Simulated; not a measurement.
# H_i (4-fold void) (+1) in a 90-atom cell of MgS (F-43m), part 2 of 2

Aim: the structure, spin and electronic states of H_i (4-fold void) in MgS (F-43m) with charge +1. The model is a cell of 90 host atoms with 1 H put in.

Plane-wave PAW DFT, PBEsol; relaxation and single points of a defect supercell at fixed charge in a uniform background.

So far. Step 2 (Geometry, PBEsol): Among the atoms that came to bonding distance: S46–H91 1.38 Å (from 2.83).

**3. Single point**

Level of this step: plane-wave PAW DFT, PBEsol; single point of a charged defect supercell on the structure relaxed with PBEsol.

Defect states can disperse in a cell of this size, so the energy is taken again at a 2×2×2 shifted mesh, on the relaxed structure. This run also reports how far each state near the gap is spread.

The sampling is now a 2×2×2 shifted mesh.

File qp1.point/input.yaml:

```yaml
crystal:
  checkpoint: "../qp1.relax_smeared.run"
  host: checkpoint
total_charge: 1
basis:
  ecutwfc: 420
  xc_grid: 2
hamiltonian:
  xc: pbesol
kpoints:
  mp_grid: { grid: [2, 2, 2], shift: [0.5, 0.5, 0.5] }
scf:
  occupations: { method: fermi_dirac, width: 0.01 }
  max_iter: 60
output:
  forces: true
  eigenvalues: true
  charged_corrections:
    epsilon: 4.14
    static_epsilon: 6.69
    defect_position: [0.25, 0.583333, 0.55]
  eigenstates: { localisation: true }
  populations: true
  band_densities: [{ bands: [v1, v1] }, { bands: [c1, c1] }]
  write_density: true
  write_potential: true
  volumetric_format: npy
  elf: true
checkpoint:
  read: "../qp1.relax_smeared.run"
  write: "../qp1.point.run"
  compress: false
  write_wavefunctions: false
  write_every: 100000
```

On the command line:

```sh
$ dft run input.yaml --threads 4 --pin off --max-ram 7536MiB --backend cpu --events-out ev --progress --plain --runs-dir out
```

Numbers of over 12 decimals in the logs are rounded to 6 here.

What it wrote:

```text
[...]
crystal.checkpoint: the structure is that of <dir>, a `relax` run, at its step 22: its result, under pbesol at a charge of 1 e; 91 atoms read, 0 with a starting moment; crystal.structure_sha256 for this input is
[...]
Crystal: 91 atoms, lattice volume = 2030.725 Å³
Basis set: ecut = 420 eV, 39527 PW (Γ), exchange–correlation on 162×162×270 points (8 copies of the dense FFT grid, shifted against one another)
Bands: 451, of which v1, the nominal top of the filled ones, is band 360 counted from 1 (359 counted from 0)
Symmetry: 1 space group operations
[...]
k-points: 4 of 8 (time reversal used)
[...]
iter 1 solved again at ethr=6.58e-6 eV; its pass at ethr=3.10e-3 eV (dr2=4.74e-2 eV) is discarded
[...]
SCF iter   6: F=-126008.727349 eV  HF=-126008.727349 eV  |F-HF|=5.89e-8  |Δ(HF+E_count)|=   1.98e-6  Δρ=1.94e-6  dr2=7.21e-8  ethr=1.39e-11  ⟨swp⟩=18.5  Hψ=16577  notcnv=0
SCF 1 converged in 6 iterations: F = -126008.727349 eV  dr2 = 7.21e-8
[...]
SCF converged after 6 iterations
Free energy (F): -126008.727349 eV
[...]
Internal energy: -126008.727349 eV  (E = F + TS)
E sigma→0 (E₀):  -126008.727349 eV
Fermi energy:    4.904060 eV
[...]
--- Forces (eV/Å), atoms counted from 1 ---
  atom   1  Mg    -0.00727514    -0.00725682     0.00668562
  atom   2  S      0.00700241     0.00717305    -0.00685447
  [... 15 atoms left out ...]
  atom  18  S      0.01872252     0.00421338    -0.01674504
  [... 7 atoms left out ...]
  atom  26  S      0.00432041     0.00356946    -0.02674401
  atom  27  Mg    -0.00847571    -0.00340510     0.00365135
  atom  28  S      0.00756073     0.00708250    -0.00363786
  [... 17 atoms left out ...]
  atom  46  S     -0.08280934     0.05000679     0.08368815
  atom  47  Mg    -0.01042964    -0.00357814     0.01093164
  [... 7 atoms left out ...]
  atom  55  Mg    -0.01380927     0.00132204     0.00366311
  atom  56  S      0.01489364     0.00453336    -0.00922059
  atom  57  Mg    -0.00970834    -0.00581411     0.00276703
  [... 33 atoms left out ...]
  atom  91  H      0.03223727    -0.04417245    -0.03324163
  max |Σ_I F_I| component: 2.73e-4 eV/Å
--- Charged-cell corrections in eV (Makov–Payne, q = +1.000 e, ε = 4.140 of the electrons, 6.690 with the ions) ---
[...]
E_corr1          = +0.372536  (monopole, q²α_M/2εL)
  F Makov-Payne    = n/a  (the rows are of the electrons' constant alone; dft place-levels tells what screens the charge)
[...]
--- Band table (eV) ---
[...]
[... further k-points left out ...]
--- Löwdin populations: 91 sites ---
  site symbol       q [e]
     0     Mg      8.5923
     1      S      7.2761
  [... 15 atoms left out ...]
    17      S      7.2604
  [... 7 atoms left out ...]
    25      S      7.2759
    26     Mg      8.5912
    27      S      7.2765
  [... 17 atoms left out ...]
    45      S      6.7798
    46     Mg      8.5848
  [... 7 atoms left out ...]
    54     Mg      8.5896
    55      S      7.2749
    56     Mg      8.5896
  [... 33 atoms left out ...]
    90      H      0.8625
  spilling = 0.007817 (of n_electrons = 720.000000)
--- Band densities, each state counted as filled ---
  window                                       electrons  max residual (eV)  cut levels
  bands: [v1, v1]                               2.000000             1.2e-9           0
  bands: [c1, c1]                               2.000000             1.5e-4           0
```

It took 87 s on 4 threads of AMD EPYC 9R45, shared host; peak memory 6.1 GiB; 5.6 min of CPU time.

Under PBEsol at a 2×2×2 shifted mesh the largest force component on this structure is 0.08 eV/Å.

From eigenstates.tsv, first k-point; energies on the run's zero. The participation number counts the atoms that a state is spread over, of 91; bands count from 0.

| spin | band | energy (eV) | occupation | participation | largest share on | share |
| --- | --- | --- | --- | --- | --- | --- |
| both | 354 | 2.934 | 2.00 | 36.5 | S42 | 0.06 |
| both | 355 | 2.976 | 2.00 | 36.5 | S62 | 0.04 |
| both | 356 | 3.006 | 2.00 | 38.4 | S62 | 0.05 |
| both | 357 | 3.034 | 2.00 | 51.5 | S24 | 0.03 |
| both | 358 | 3.113 | 2.00 | 53.8 | S30 | 0.03 |
| both | 359 | 3.151 | 2.00 | 30.6 | S2 | 0.05 |
| both | 360 | 6.646 | 0.00 | 29.1 | Mg75 | 0.11 |
| both | 361 | 6.936 | 0.00 | 18.9 | Mg75 | 0.14 |
| both | 362 | 7.190 | 0.00 | 59.8 | Mg75 | 0.04 |
| both | 363 | 7.323 | 0.00 | 72.9 | Mg39 | 0.02 |
| both | 364 | 7.351 | 0.00 | 83.8 | Mg55 | 0.02 |

Under PBEsol at the first k-point of a 2×2×2 shifted mesh, the highest filled state is spread over 31 of 91 atoms, and the lowest empty one, 3.49 eV above it, is spread over 29 of 91 atoms.

Valence electrons by atom (Löwdin), nearest atoms first, with the excess over far atoms of the same element, which can also hold differences between inequivalent host sites (the log counts sites from 0):

| atom | distance from the centre (Å) | electrons | excess |
| --- | --- | --- | --- |
| H91 | 2.17 | 0.863 | - |
| Mg27 | 2.46 | 8.591 | -0.001 |
| Mg57 | 2.49 | 8.590 | -0.003 |
| Mg55 | 2.53 | 8.590 | -0.003 |
| Mg47 | 2.56 | 8.585 | -0.008 |
| S46 | 2.64 | 6.780 | -0.496 |
| S18 | 2.79 | 7.260 | -0.015 |
| S26 | 2.82 | 7.276 | 0.000 |

Smooth density of the highest filled band in the bc plane at fractional x = 0.250, through the centre, with atoms of H within 0.45 Å of it.

Ten even steps from '0' (0.00 × 1e-3 Å⁻³) to '9' (1.63 × 1e-3 Å⁻³), each cell a mean:
```
2321000000012211000000123210000001
0000010000000000100000000000100000
0001232100010012221001100012210001
6421122100365211221002674112220014
7752000000268631000002598510000013
1221000000012210000000122210000000
0000000000000000000000000000000000
0000000000000000000000000000000000
1100000000000000000000111000000001
1110000000000000000000111000000000
0000000000000000000000000000000000
0000000000000000000000000000000000
0000000000000000000000000000000000
0000000000000000000000000000000000
0000000000000000000000000000000000
0000000000000000000000000000000000
0000000000000000000000000000000000
0000010000000000000000100000000000
1100000000011000000000121000000000
0000000000000000000000000000000000
0000010000000000100000000001000000
0001332100000012321000000123320000
6411233100344112332002553113331014
9962001000268621010002698410110015
```
Columns run along b (12.0 Å), rows up along c (20.0 Å). Atoms in or near the plane, at fractional coordinates: H at (0.46, 0.50).

Smooth density of the lowest empty band in the bc plane at fractional x = 0.250, through the centre, with atoms of H within 0.45 Å of it.

Ten steps, logarithmic in the rise over the least value, from '0' (0.00 Å⁻³) to '9' (0.18 Å⁻³), each cell a mean:
```
0000000000001110000000000000000000
0000000000000000000000000000000000
0000000000000000000000000000000000
0000000000000000000000000000000000
0000000000000000000000000000000000
0000000000000000000000000000000000
0000000000000000000000000000000000
0000000000000000000000000000000000
0000000000000000000000000000000000
0000000000000000000000000000000000
0000000000012444310000000000001110
0000000000013689963100000000001111
0000000000001358985310000000000000
0000000000000111222111100000000000
0000000000000011111111111000000000
0000000000000000111111111000000000
0000000000000000000000000000000000
0000000000000000000000000000000000
0000000000000000000000000000000000
0000000000000000000000000000000000
0000000000000000000000000000000000
0000000000000000000000000000000000
0000000000000000000000000000000000
0000000000000000000000000000000000
```
Columns run along b (12.0 Å), rows up along c (20.0 Å). Atoms in or near the plane, at fractional coordinates: H at (0.46, 0.50).

Valence density in the bc plane at fractional x = 0.250, through the centre, with atoms of H within 0.45 Å of it. It is the smooth field of the valence electrons, not physical close to the nuclei.

Values in units of 1e-1 e/Å³, 13 rows by 16 columns, each cell a mean:
```
0.6 0.8 0.4 0.2 0.2 0.5 0.8 0.6 0.3 0.2 0.3 0.7 0.7 0.3 0.2 0.3
0.7 0.6 0.6 0.5 0.5 0.7 0.6 0.6 0.5 0.5 0.6 0.6 0.6 0.5 0.5 0.6
1.7 1.1 0.4 0.3 0.5 1.4 1.4 0.6 0.3 0.4 1.0 1.7 0.8 0.4 0.3 0.7
0.4 0.6 0.5 0.3 0.2 0.3 0.5 0.5 0.3 0.2 0.3 0.4 0.6 0.4 0.2 0.2
1.4 0.8 0.5 0.5 0.8 1.6 1.1 0.6 0.5 0.6 1.1 1.3 0.6 0.5 0.5 0.9
1.0 0.9 0.4 0.2 0.3 0.7 1.2 0.8 0.3 0.2 0.5 1.1 0.7 0.3 0.2 0.4
0.4 0.5 0.6 0.4 0.4 0.5 1.9 6.6 2.2 0.5 0.4 0.5 0.6 0.5 0.4 0.4
1.8 1.1 0.5 0.4 0.7 1.8 1.5 0.8 0.7 0.6 1.1 2.0 0.9 0.4 0.4 0.8
0.4 0.6 0.5 0.2 0.2 0.4 0.7 0.5 0.3 0.2 0.3 0.5 0.7 0.4 0.2 0.2
1.0 0.7 0.6 0.5 0.6 1.0 0.7 0.6 0.5 0.5 0.9 0.9 0.6 0.6 0.5 0.7
1.4 1.1 0.4 0.2 0.4 1.1 1.3 0.6 0.3 0.3 0.8 1.5 0.8 0.3 0.2 0.5
0.4 0.5 0.5 0.4 0.3 0.3 0.5 0.6 0.4 0.3 0.3 0.4 0.6 0.5 0.3 0.3
1.7 0.9 0.5 0.4 0.7 1.5 1.3 0.6 0.4 0.5 1.2 1.6 0.7 0.5 0.5 0.9
```
Columns run along b (12.0 Å), rows up along c (20.0 Å). Atoms in or near the plane, at fractional coordinates: H at (0.46, 0.50).

From the caveats of place-levels on the PBEsol run of this state at a 2×2×2 shifted mesh, each cut to its opening words:

- charge +1: it parts from the run at its places by a charge that spreads by about 3.3 Å along one vector (1.7 Å or more is wide), by its potential at epsilon 4.14, taken [...]

**4. What came out**

```
charge                                                                 : +1
total moment                                                           : none, the run has no spin polarisation
energy gained in the first finished relaxation of this state as set up : 2.94 eV, from the start as set up
largest displacement from the places given at the start                : 2.17 Å
neighbours of H91                                                      : S 1.38, Mg 2.46, S 2.59, Mg 2.73, Mg 2.73, S 2.91, S 2.92 Å
highest filled state at the first k-point                              : spread over 31 of 91 atoms
lowest empty state at the first k-point                                : 3.49 eV above it, spread over 29 of 91 atoms
```

What this shows: At charge +1 the cell relaxes by 2.94 eV from its start (a figure that depends in part on that start) in its first finished relaxation; after the last one (PBEsol) atoms stand up to 2.17 Å from the places given at the start; at the first k-point the highest filled state is spread over 31 of 91 atoms and the lowest empty one lies 3.49 eV above it. place-levels (PBEsol) holds charge +1 at 0 μB. The energy fell by 2.937 eV from the randomly displaced start; against the sites as typed, H91 ends farthest off, by 2.17 Å, once the mean shift is taken out. H91 ends 2.17 Å from where it was put, so the defect's name tells the start alone. Against a neutral run at the same places, place-levels reads the difference in charge as wide (3.28 Å where it is widest against the cell, wide from 1.70 Å); the carrier so read can be that of either run. Keep in mind: PBEsol makes the gap too small and tends to spread out bound carriers.

[Logs are printed without paths, hosts, clocks, repeated set-up lines and the standing remarks that a program may print on its own settings, such as how far it seeks lower states.]

[Hosts, paths, dates, database ids (printed as entryN), source tags and the programs' standing remarks are cut or masked in the printed files.]

[A defect's name tells the site on which it was built; relaxed atoms can leave that site.]

[For some hosts the program warned that the k-mesh of the response run may be too coarse for force constants and the static dielectric constant; such warnings are not shown here.]
